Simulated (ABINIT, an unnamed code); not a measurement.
# CsCaH3 (Pm-3m): bands and cutoff in G0W0 with ABINIT, part 2 of 2

What does each rung of G0W0 on CsCaH3 (Pm-3m) cost, and what does it buy?

ABINIT 10.8.3.22 (patched build); LDA and many-body steps on it, plane waves. Known limits of the many-body steps: not at the basis limit; no spin-orbit coupling; coarse k mesh.

So far. Step 3 (Screening, 2×2×2 mesh, 31 bands, screening to 62.6 eV): Local fields lower ε∞ by 11 %. On a Γ-centred mesh this coarse the value itself is usually too large, while a short band sum pulls it down. Step 4 (31 bands, 62.6 eV): The gap on the mesh goes from 2.81 eV to 5.02 eV, a correction of +2.21 eV.

### 6. 76 bands, 114.3 eV

This step: G0W0 on LDA, plane waves, norm-conserving pseudopotentials.

Input file run.abi:

```
acell 3*1.0 Angstrom
rprim 
  4.621186000000 0.000000000000 0.000000000000
  0.000000000000 4.621186000000 0.000000000000
  0.000000000000 0.000000000000 4.621186000000
ntypat 3
znucl 55 20 1
natom 5
typat 1 2 3 3 3
xred 
  0.000000000000 0.000000000000 0.000000000000
  0.500000000000 0.500000000000 0.500000000000
  0.500000000000 0.000000000000 0.500000000000
  0.000000000000 0.500000000000 0.500000000000
  0.500000000000 0.500000000000 0.000000000000
pp_dirpath "pseudos"
pseudos "Cs.upf, Ca.upf, H.upf"
ecut 31
ngkpt 2 2 2
nshiftk 1
shiftk 0 0 0
kptopt 1
chksymbreak 0
istwfk *1
occopt 1
irdwfk 1
optdriver 4
nband 76
gwcalctyp 0
ecutsigx 31
symsigma 1
nkptgw 2
kptgw 
  0.5000000000 0.5000000000 0.0000000000
  0.0000000000 0.0000000000 0.0000000000
bdgw 
  10 14
  10 14
ecuteps 4.2
irdscr 1
ppmodel 1
indata_prefix "in"
outdata_prefix "out"
tmpdata_prefix "tmp"
```

The run is started by

```sh
> abinit run.abi > log
```

Numbers of over 12 decimals in the logs are rounded to 6 here.

The program printed:

```text
.Version 10.8.3.22 of ABINIT. v10.8.2 released Aug 2026.

 Symmetries : space group Pm -3 m (#221); Bravais cP (primitive cubic)
[... echo of the input left out ...]
== DATASET  1 ==================================================================
-   mpi_nproc: 1, omp_nthreads: -1 (-1 if OMP is not activated)

--- !DatasetInfo
iteration_state: {dtset: 1, }
dimensions: {natom: 5, nkpt: 4, mband: 76, nsppol: 1, nspinor: 1, nspden: 1, mpw: 5520, }
cutoff_energies: {ecut:  31.0, pawecutdg:  -1.0, }
electrons: {nelect:   2.20000000E+01, charge:   0.00000000E+00, occopt:   1.00000000E+00, tsmear:   1.00000000E-02, }

 SIGMA: Calculation of the GW corrections

 Based on a program developped by R.W. Godby, V. Olevano, G. Onida, and L. Reining.
 Incorporated in ABINIT by V. Olevano, G.-M. Rignanese, and M. Torrent.
.Using double precision arithmetic ; gwpc =  8

[... cell and pseudopotentials left out ...]
--------------------------------------------------------------------------------

 ==== K-mesh for the wavefunctions ====
 Number of points in the irreducible wedge :     4
[... list of points left out ...]
 Together with 48 symmetry operations and time-reversal symmetry
 yields     8 points in the full Brillouin Zone.

 ==== Q-mesh for screening function ====
 Number of points in the irreducible wedge :     4
[... list of points left out ...]
 Together with 48 symmetry operations and time-reversal symmetry
 yields     8 points in the full Brillouin Zone.

 vcoul_init : cutoff-mode = AUXILIARY_FUNCTION
 q-points for optical limit:   1
     1)      0.000010    0.000020    0.000030
 setmesh: FFT mesh size selected  =    45x   45x   45
          total number of points  =        91125

 Number of electrons calculated from density =   22.0000; Expected =   22.0000
[...]
number of omega for Sigma on real axis              0
 max omega for Sigma on real axis  [eV]           0.00
 zcut for avoiding poles [eV]                     0.10

 EPSILON^-1 parameters (SCR file):
 dimension of the eps^-1 matrix on file            257
 dimension of the eps^-1 matrix used               257
 number of plane-waves for wavefunctions          5449
 number of bands                                    76
 number of q-points in IBZ                           4
 number of frequencies                               2
 number of real frequencies                          1
 number of imag frequencies                          1

 matrix elements of self-energy operator (all in [eV])

 Perturbative Calculation

--- !SelfEnergy_ee
iteration_state: {dtset: 1, }
kpoint     : [   0.500,    0.500,    0.000, ]
spin       : 1
KS_gap     :    2.810
QP_gap     :    5.088
Delta_QP_KS:    2.278
data: !SigmaeeData |
     Band     E0 <VxcDFT>   SigX SigC(E0)      Z dSigC/dE  Sig(E)    E-E0       E
       10   1.393 -10.765 -14.152   2.174   0.781  -0.281 -11.712  -0.947   0.447
       11   1.393 -10.765 -14.152   2.174   0.781  -0.281 -11.712  -0.947   0.447
       12   4.203  -8.802  -3.896  -3.282   0.820  -0.219  -7.470   1.332   5.535
[...]
--- !SelfEnergy_ee
iteration_state: {dtset: 1, }
kpoint     : [   0.000,    0.000,    0.000, ]
spin       : 1
KS_gap     :    6.031
QP_gap     :    9.145
Delta_QP_KS:    3.114
data: !SigmaeeData |
     Band     E0 <VxcDFT>   SigX SigC(E0)      Z dSigC/dE  Sig(E)    E-E0       E
[...]
13   6.757 -12.781  -5.761  -4.046   0.796  -0.256 -10.413   2.368   9.125
       14   6.757 -12.781  -5.761  -4.046   0.796  -0.256 -10.413   2.368   9.125

== END DATASET(S) ==============================================================
================================================================================

 -outvars: echo values of variables after computation  --------
           etotal      0.0000000000E+00
            nband          76
             nkpt           4
          spgroup         221
 [... the other variables as echoed above ...]

 Calculation completed.
```

Numbers from this step:

```yaml
g0w0_gap_on_the_points_computed: 5.088 eV
starting_gap_on_the_mesh: 2.810 eV
k_of_the_valence_top: 0.5, 0.5, 0
k_of_the_conduction_bottom: 0.5, 0.5, 0
z_at_the_valence_top: 0.781
z_at_the_conduction_bottom: 0.82
least_direct_g0w0_gap_on_the_computed_points: 5.088 eV
```

Against G0W0 in ABINIT (2×2×2 mesh, 31 bands, screening to 62.6 eV, Godby-Needs plasmon pole), the gap moves by +0.068 eV.

### 7. Screening, 2×2×2 mesh, 171 bands, screening to 176.9 eV

This step: RPA screening on LDA, plane waves, norm-conserving pseudopotentials.

run.abi, as its differences from that of step 6:

```diff
@@ -26,17 +26,8 @@
 irdwfk 1
-optdriver 4
-nband 76
-gwcalctyp 0
-ecutsigx 31
-symsigma 1
-nkptgw 2
-kptgw 
-  0.5000000000 0.5000000000 0.0000000000
-  0.0000000000 0.0000000000 0.0000000000
-bdgw 
-  10 14
-  10 14
-ecuteps 4.2
-irdscr 1
-ppmodel 1
+optdriver 3
+nband 171
+ecuteps 6.5
+inclvkb 2
+awtr 1
+symchi 1
 indata_prefix "in"
```

The run is started by

```sh
> abinit run.abi > log
```

The program printed:

```text
.Version 10.8.3.22 of ABINIT. v10.8.2 released Aug 2026.

 Symmetries : space group Pm -3 m (#221); Bravais cP (primitive cubic)
[... echo of the input left out ...]
== DATASET  1 ==================================================================
-   mpi_nproc: 1, omp_nthreads: -1 (-1 if OMP is not activated)

--- !DatasetInfo
iteration_state: {dtset: 1, }
dimensions: {natom: 5, nkpt: 4, mband: 171, nsppol: 1, nspinor: 1, nspden: 1, mpw: 5520, }
cutoff_energies: {ecut:  31.0, pawecutdg:  -1.0, }
[...]
--------------------------------------------------------------------------------
[... chi0 elements left out ...]
 For q-point:  0.000010 0.000020 0.000030
  dielectric constant =   4.3415
  dielectric constant without local fields =   4.8955

  Average fulfillment of the sum rule on Im[epsilon] for q-point    1 :     81.62  [%]
[... wings left out ...]
  q-point number  2        q = ( 0.500000, 0.000000, 0.000000) [r.l.u.]
--------------------------------------------------------------------------------
[... chi0 elements left out ...]
  Average fulfillment of the sum rule on Im[epsilon] for q-point    2 :     86.11  [%]

 [... 2 further q-points ...]
```

Numbers from this step:

```yaml
eps_infinity_with_local_fields_on_this_mesh_along_the_program_s_q_direction: 4.341
the_same_without_local_fields: 4.896
plasma_frequency: 17.53 eV
plane_waves_in_the_screening_matrix: 515
```

### 8. 171 bands, 176.9 eV

This step: G0W0 on LDA, plane waves, norm-conserving pseudopotentials.

run.abi, as its differences from that of step 7:

```diff
@@ -26,8 +26,17 @@
 irdwfk 1
-optdriver 3
+optdriver 4
 nband 171
+gwcalctyp 0
+ecutsigx 31
+symsigma 1
+nkptgw 2
+kptgw 
+  0.5000000000 0.5000000000 0.0000000000
+  0.0000000000 0.0000000000 0.0000000000
+bdgw 
+  10 14
+  10 14
 ecuteps 6.5
-inclvkb 2
-awtr 1
-symchi 1
+irdscr 1
+ppmodel 1
 indata_prefix "in"
```

The run is started by

```sh
> abinit run.abi > log
```

The program printed:

```text
.Version 10.8.3.22 of ABINIT. v10.8.2 released Aug 2026.

 Symmetries : space group Pm -3 m (#221); Bravais cP (primitive cubic)
[... echo of the input left out ...]
== DATASET  1 ==================================================================
-   mpi_nproc: 1, omp_nthreads: -1 (-1 if OMP is not activated)

--- !DatasetInfo
iteration_state: {dtset: 1, }
dimensions: {natom: 5, nkpt: 4, mband: 171, nsppol: 1, nspinor: 1, nspden: 1, mpw: 5520, }
cutoff_energies: {ecut:  31.0, pawecutdg:  -1.0, }
[...]
Band     E0 <VxcDFT>   SigX SigC(E0)      Z dSigC/dE  Sig(E)    E-E0       E
[...]
13   6.757 -12.781  -5.761  -4.455   0.803  -0.245 -10.722   2.059   8.817
       14   6.757 -12.781  -5.761  -4.455   0.803  -0.245 -10.722   2.059   8.817

== END DATASET(S) ==============================================================
================================================================================

 -outvars: echo values of variables after computation  --------
           etotal      0.0000000000E+00
            nband         171
             nkpt           4
          spgroup         221
 [... the other variables as echoed above ...]

 Calculation completed.
```

This step gave:

```
G0W0 gap on the points computed              : 5.158 eV
starting gap on the mesh                     : 2.810 eV
k of the valence top                         : 0.5, 0.5, 0
k of the conduction bottom                   : 0.5, 0.5, 0
least direct G0W0 gap on the computed points : 5.158 eV
```

Against G0W0 in ABINIT (2×2×2 mesh, 76 bands, screening to 114.3 eV, Godby-Needs plasmon pole), the gap moves by +0.070 eV.

### 9. The runs together

```
                run   mesh  bands  screening cutoff (eV)  DFT gap (eV)  gap on the mesh (eV)  direct (eV)  ε∞ used
  31 bands, 62.6 eV  2×2×2     31                   62.6         2.810                 5.020        5.020     4.32
 76 bands, 114.3 eV  2×2×2     76                  114.3         2.810                 5.088        5.088     4.33
171 bands, 176.9 eV  2×2×2    171                  176.9         2.810                 5.158        5.158     4.34
```

### 10. Summary of results

- 31 bands, 62.6 eV: 5.020 eV
- 76 bands, 114.3 eV: 5.088 eV
- 171 bands, 176.9 eV: 5.158 eV
- known limits: not at the basis limit; no spin-orbit coupling; coarse k mesh

**Reading.** From the first rung to the last the gap moves by +0.14 eV. The steps are not yet shrinking, so no limit is drawn. In the G0W0 runs levels were corrected at 2 k points alone, so a gap called «on the mesh» is the least over those, and an edge elsewhere would be missed. The 2×2×2 mesh is coarse for this cell, which bears on the long-range parts of exchange and screening. This is the ideal cubic cell; many perovskites, halides above all, are cubic only on average, and local tilts or off-centring can widen the gap. The many-body steps are scalar-relativistic: spin-orbit coupling is not in them.

[Paths, hosts, dates, memory and timing lines, banners, echoed tables and standing remarks are left out of the program output.]

[Logs are printed without paths, hosts, clocks, repeated set-up lines and the standing remarks that a program may print on its own settings, such as how far it seeks lower states.]

[Runs of the session that timed out or met a known fault of the program may be left out.]

[Hosts, paths, dates, database ids (printed as entryN), source tags and the programs' standing remarks are cut or masked in the printed files.]

[G0W0 gaps are taken among the corrected bands and points alone; a level outside them can change the order at an edge.]

[Where the unnamed code stands beside ABINIT at settings called matched, ABINIT's density can come from a denser mesh and the files from another edition; pairs whose starting gaps differed by over 0.03 eV were left out, so agreement reads better than it is.]
